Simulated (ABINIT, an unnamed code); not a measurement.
# How the form of the self-energy moves the gap of K2NaInF6 (Fm-3m), part 2 of 2

How much does the gap of K2NaInF6 (Fm-3m) depend on the approximation to the self-energy?

ABINIT 10.8.3; PBEsol and many-body steps on it, plane waves. Known limits of the many-body steps: not at the basis limit; no spin-orbit coupling; coarse k mesh.

So far. Step 5 (G0W0, Engel-Farid plasmon pole): Against G0W0 in ABINIT (2×2×2 mesh, 202 bands, screening to 141.5 eV, Godby-Needs plasmon pole), the gap moves by −0.002 eV. Step 6 (G0W0, von der Linden-Horsch plasmon pole): Against G0W0 in ABINIT (2×2×2 mesh, 202 bands, screening to 141.5 eV, Godby-Needs plasmon pole), the gap moves by +0.266 eV.

### 7. One-shot Hartree-Fock

This step: one-shot Hartree-Fock on PBEsol, plane waves, norm-conserving pseudopotentials.

Contents of run.abi:

```
acell 3*1.0 Angstrom
rprim 
  0.000000000000 4.365792000000 4.365792000000
  4.365792000000 0.000000000000 4.365792000000
  4.365792000000 4.365792000000 0.000000000000
ntypat 4
znucl 19 11 49 9
natom 10
typat 1 1 2 3 4 4 4 4 4 4
xred 
  0.750000000000 0.750000000000 0.750000000000
  0.250000000000 0.250000000000 0.250000000000
  0.500000000000 0.500000000000 0.500000000000
  0.000000000000 0.000000000000 0.000000000000
  0.759484000000 0.240516000000 0.240516000000
  0.240516000000 0.240516000000 0.759484000000
  0.240516000000 0.759484000000 0.759484000000
  0.240516000000 0.759484000000 0.240516000000
  0.759484000000 0.240516000000 0.759484000000
  0.759484000000 0.759484000000 0.240516000000
pp_dirpath "pseudos"
pseudos "K.upf, Na.upf, In.upf, F.upf"
ecut 38
ngkpt 2 2 2
nshiftk 1
shiftk 0 0 0
kptopt 1
chksymbreak 0
istwfk *1
occopt 1
irdwfk 1
optdriver 4
nband 49
gwcalctyp 5
ecutsigx 38
symsigma 1
nkptgw 1
kptgw 
  0.0000000000 0.0000000000 0.0000000000
bdgw 
  43 49
ixc_sigma 40
fftgw 31
indata_prefix "in"
outdata_prefix "out"
tmpdata_prefix "tmp"
```

Launch:

```bash
OMP_NUM_THREADS=1 mpirun -n 8 abinit run.abi > log
```

Numbers of over 12 decimals in the logs are rounded to 6 here.

The program printed:

```text
.Version 10.8.3 of ABINIT. v10.8.2 released Aug 2026.

 Symmetries : space group Fm -3 m (#225); Bravais cF (face-center cubic)
[... echo of the input left out ...]
== DATASET  1 ==================================================================
-   mpi_nproc: 8, omp_nthreads: 1 (-1 if OMP is not activated)

--- !DatasetInfo
iteration_state: {dtset: 1, }
dimensions: {natom: 10, nkpt: 3, mband: 49, nsppol: 1, nspinor: 1, nspden: 1, mpw: 12627, }
cutoff_energies: {ecut:  38.0, pawecutdg:  -1.0, }
[...]
47   8.677 -10.689  -5.399   0.000   1.000   0.000  -5.399   5.289  13.967
       48   8.677 -10.689  -5.399   0.000   1.000   0.000  -5.399   5.289  13.967
       49   8.677 -10.689  -5.399   0.000   1.000   0.000  -5.399   5.289  13.967

== END DATASET(S) ==============================================================
================================================================================

 -outvars: echo values of variables after computation  --------
           etotal      0.0000000000E+00
            nband          49
             nkpt           3
          spgroup         225
 [... the other variables as echoed above ...]

 Calculation completed.
```

Numbers from this step:

- quasiparticle gap on the points computed: 17.06 eV
- starting gap on the mesh: 5.132 eV
- k of the valence top: 0, 0, 0
- k of the conduction bottom: 0, 0, 0
- least direct quasiparticle gap on the computed points: 17.06 eV

Against G0W0 in ABINIT (2×2×2 mesh, 202 bands, screening to 141.5 eV, Godby-Needs plasmon pole), the gap moves by +8.118 eV.

### 8. Screening, 2×2×2 mesh, 202 bands, screening to 141.5 eV

This step: RPA screening on PBEsol, plane waves, norm-conserving pseudopotentials.

Edit run.abi of step 7 so:

```diff
@@ -31,14 +31,14 @@
 irdwfk 1
-optdriver 4
-nband 49
-gwcalctyp 5
-ecutsigx 38
-symsigma 1
-nkptgw 1
-kptgw 
-  0.0000000000 0.0000000000 0.0000000000
-bdgw 
-  43 49
-ixc_sigma 40
-fftgw 31
+optdriver 3
+nband 202
+ecuteps 5.2
+inclvkb 2
+awtr 1
+symchi 1
+gwcalctyp 2
+nfreqre 16
+freqremax 40 eV
+nfreqim 8
+spmeth 1
+nomegasf 120
 indata_prefix "in"
```

The program printed:

```text
.Version 10.8.3 of ABINIT. v10.8.2 released Aug 2026.

 Symmetries : space group Fm -3 m (#225); Bravais cF (face-center cubic)
[... echo of the input left out ...]
== DATASET  1 ==================================================================
-   mpi_nproc: 8, omp_nthreads: 1 (-1 if OMP is not activated)

--- !DatasetInfo
iteration_state: {dtset: 1, }
dimensions: {natom: 10, nkpt: 3, mband: 202, nsppol: 1, nspinor: 1, nspden: 1, mpw: 12627, }
cutoff_energies: {ecut:  38.0, pawecutdg:  -1.0, }
electrons: {nelect:   9.00000000E+01, charge:   0.00000000E+00, occopt:   1.00000000E+00, tsmear:   1.00000000E-02, }

 SCREENING: Calculation of the susceptibility and dielectric matrices

 Based on a program developped by R.W. Godby, V. Olevano, G. Onida, and L. Reining.
 Incorporated in ABINIT by V. Olevano, G.-M. Rignanese, and M. Torrent.
.Using double precision arithmetic ; gwpc =  8

[... cell and pseudopotentials left out ...]
--------------------------------------------------------------------------------

 ==== K-mesh for the wavefunctions ====
 Number of points in the irreducible wedge :     3
[... list of points left out ...]
 Together with 48 symmetry operations and time-reversal symmetry
 yields     8 points in the full Brillouin Zone.

 ==== Q-mesh for the screening function ====
 Number of points in the irreducible wedge :     3
[... list of points left out ...]
 Together with 48 symmetry operations and time-reversal symmetry
 yields     8 points in the full Brillouin Zone.

 setmesh: FFT mesh size selected  =    45x   45x   45
          total number of points  =        91125

 vcoul_init : cutoff-mode = AUXILIARY_FUNCTION
 q-points for optical limit:   1
     1)      0.000010    0.000020    0.000030

- screening: taking advantage of time-reversal symmetry
- Maximum band index for partially occupied states nbvw = 45
- Remaining bands to be divided among processors   nbcw = 157
- Number of bands treated by each node ~19

 Number of electrons calculated from density =   90.0000; Expected =   90.0000
 average of density, n =  0.080136
 r_s =    1.4389
 omega_plasma =   27.3067 [eV]

 calculating chi0 at frequencies [eV] :
  1    0.000000E+00    0.000000E+00
  2    2.666667E+00    0.000000E+00
  3    5.333333E+00    0.000000E+00
[...]
23    0.000000E+00    6.954538E+01
 24    0.000000E+00    9.792065E+01

--------------------------------------------------------------------------------
  q-point number  1        q = ( 0.000000, 0.000000, 0.000000) [r.l.u.]
--------------------------------------------------------------------------------
[... chi0 elements left out ...]
  [... further frequencies ...]

 No. of calculated frequencies >  15, stop printing
 For q-point:  0.000010 0.000020 0.000030
  dielectric constant =   1.9878
  dielectric constant without local fields =   2.1750

  Average fulfillment of the sum rule on Im[epsilon] for q-point    1 :     43.06  [%]
[... wings left out ...]
  q-point number  2        q = ( 0.500000, 0.000000, 0.000000) [r.l.u.]
--------------------------------------------------------------------------------
[... chi0 elements left out ...]
  [... further frequencies ...]

 No. of calculated frequencies >  15, stop printing
  Average fulfillment of the sum rule on Im[epsilon] for q-point    2 :     47.51  [%]

 [... 1 further q-points ...]
```

This step gave:

* ε∞ with local fields, on this mesh, along the program's q direction: 1.988
* the same without local fields: 2.175
* plasma frequency: 27.31 eV
* plane waves in the screening matrix: 609

### 9. G0W0, contour deformation

This step: G0W0 on PBEsol, plane waves, norm-conserving pseudopotentials.

Edit run.abi of step 8 so:

```diff
@@ -31,14 +31,14 @@
 irdwfk 1
-optdriver 3
+optdriver 4
 nband 202
+gwcalctyp 2
+ecutsigx 38
+symsigma 1
+nkptgw 1
+kptgw 
+  0.0000000000 0.0000000000 0.0000000000
+bdgw 
+  43 49
 ecuteps 5.2
-inclvkb 2
-awtr 1
-symchi 1
-gwcalctyp 2
-nfreqre 16
-freqremax 40 eV
-nfreqim 8
-spmeth 1
-nomegasf 120
+irdscr 1
 indata_prefix "in"
```

The program printed:

```text
.Version 10.8.3 of ABINIT. v10.8.2 released Aug 2026.

 Symmetries : space group Fm -3 m (#225); Bravais cF (face-center cubic)
[... echo of the input left out ...]
== DATASET  1 ==================================================================
-   mpi_nproc: 8, omp_nthreads: 1 (-1 if OMP is not activated)

--- !DatasetInfo
iteration_state: {dtset: 1, }
dimensions: {natom: 10, nkpt: 3, mband: 202, nsppol: 1, nspinor: 1, nspden: 1, mpw: 12627, }
cutoff_energies: {ecut:  38.0, pawecutdg:  -1.0, }
[...]
44  -0.693 -22.294 -29.769   5.207   0.781  -0.280 -24.066  -1.772  -2.465
[...]
49   8.677 -10.689  -5.399  -2.593   0.879  -0.138  -8.320   2.369  11.046
       49   0.000   0.000   0.000  -0.001   0.000   0.000  -0.001  -0.001  -0.001

== END DATASET(S) ==============================================================
================================================================================

 -outvars: echo values of variables after computation  --------
           etotal      0.0000000000E+00
            nband         202
             nkpt           3
          spgroup         225
 [... the other variables as echoed above ...]

 Calculation completed.
```

Numbers from this step:

```yaml
g0w0_gap_on_the_points_computed: 8.867 eV
starting_gap_on_the_mesh: 5.132 eV
k_of_the_valence_top: 0, 0, 0
k_of_the_conduction_bottom: 0, 0, 0
least_direct_g0w0_gap_on_the_computed_points: 8.867 eV
```

Against G0W0 in ABINIT (2×2×2 mesh, 202 bands, screening to 141.5 eV, Godby-Needs plasmon pole), the gap moves by −0.073 eV.

### 10. Side by side

```tsv
run	mesh	bands	screening cutoff (eV)	DFT gap (eV)	gap on the mesh (eV)	direct (eV)	ε∞ used
G0W0, Godby-Needs plasmon pole	2×2×2	202	141.5	5.132	8.940	8.940	1.98
G0W0, Engel-Farid plasmon pole	2×2×2	202	141.5	5.132	8.938	8.938	1.98
G0W0, von der Linden-Horsch plasmon pole	2×2×2	202	141.5	5.132	9.206	9.206	1.98
one-shot Hartree-Fock	2×2×2	-	-	5.132	17.058	17.058	-
G0W0, contour deformation	2×2×2	202	141.5	5.132	8.867	8.867	1.99
```

### 11. Summary of results

* G0W0, Godby-Needs plasmon pole: 8.940 eV
* G0W0, Engel-Farid plasmon pole: 8.938 eV
* G0W0, von der Linden-Horsch plasmon pole: 9.206 eV
* one-shot Hartree-Fock: 17.058 eV
* G0W0, contour deformation: 8.867 eV
* known limits: not at the basis limit; no spin-orbit coupling; coarse k mesh

In words: G0W0, Engel-Farid plasmon pole: −0.002 eV against G0W0, Godby-Needs plasmon pole. G0W0, von der Linden-Horsch plasmon pole: +0.266 eV against G0W0, Godby-Needs plasmon pole. One-shot Hartree-Fock: +8.118 eV against G0W0, Godby-Needs plasmon pole. G0W0, contour deformation: −0.073 eV against G0W0, Godby-Needs plasmon pole. Bare exchange alone opens the gap to 17.06 eV; against G0W0, correlation takes back 8.12 eV. Bands and cutoff are finite, so the gap is not at the basis limit. The miss can reach some tenths of an eV and take either sign; the mesh is an error of its own. In the G0W0 runs levels were corrected at 1 k point alone, so a gap called «on the mesh» is the least over those, and an edge elsewhere would be missed. The 2×2×2 mesh is coarse for this cell, which bears on the long-range parts of exchange and screening. The many-body steps are scalar-relativistic: spin-orbit coupling is not in them.

[Paths, hosts, dates, memory and timing lines, banners, echoed tables and standing remarks are left out of the program output.]

[Logs are printed without paths, hosts, clocks, repeated set-up lines and the standing remarks that a program may print on its own settings, such as how far it seeks lower states.]

[Runs of the session that timed out or met a known fault of the program may be left out.]

[Hosts, paths, dates, database ids (printed as entryN), source tags and the programs' standing remarks are cut or masked in the printed files.]

[G0W0 gaps are taken among the corrected bands and points alone; a level outside them can change the order at an edge.]

[Where the unnamed code stands beside ABINIT at settings called matched, ABINIT's density can come from a denser mesh and the files from another edition; pairs whose starting gaps differed by over 0.03 eV were left out, so agreement reads better than it is.]
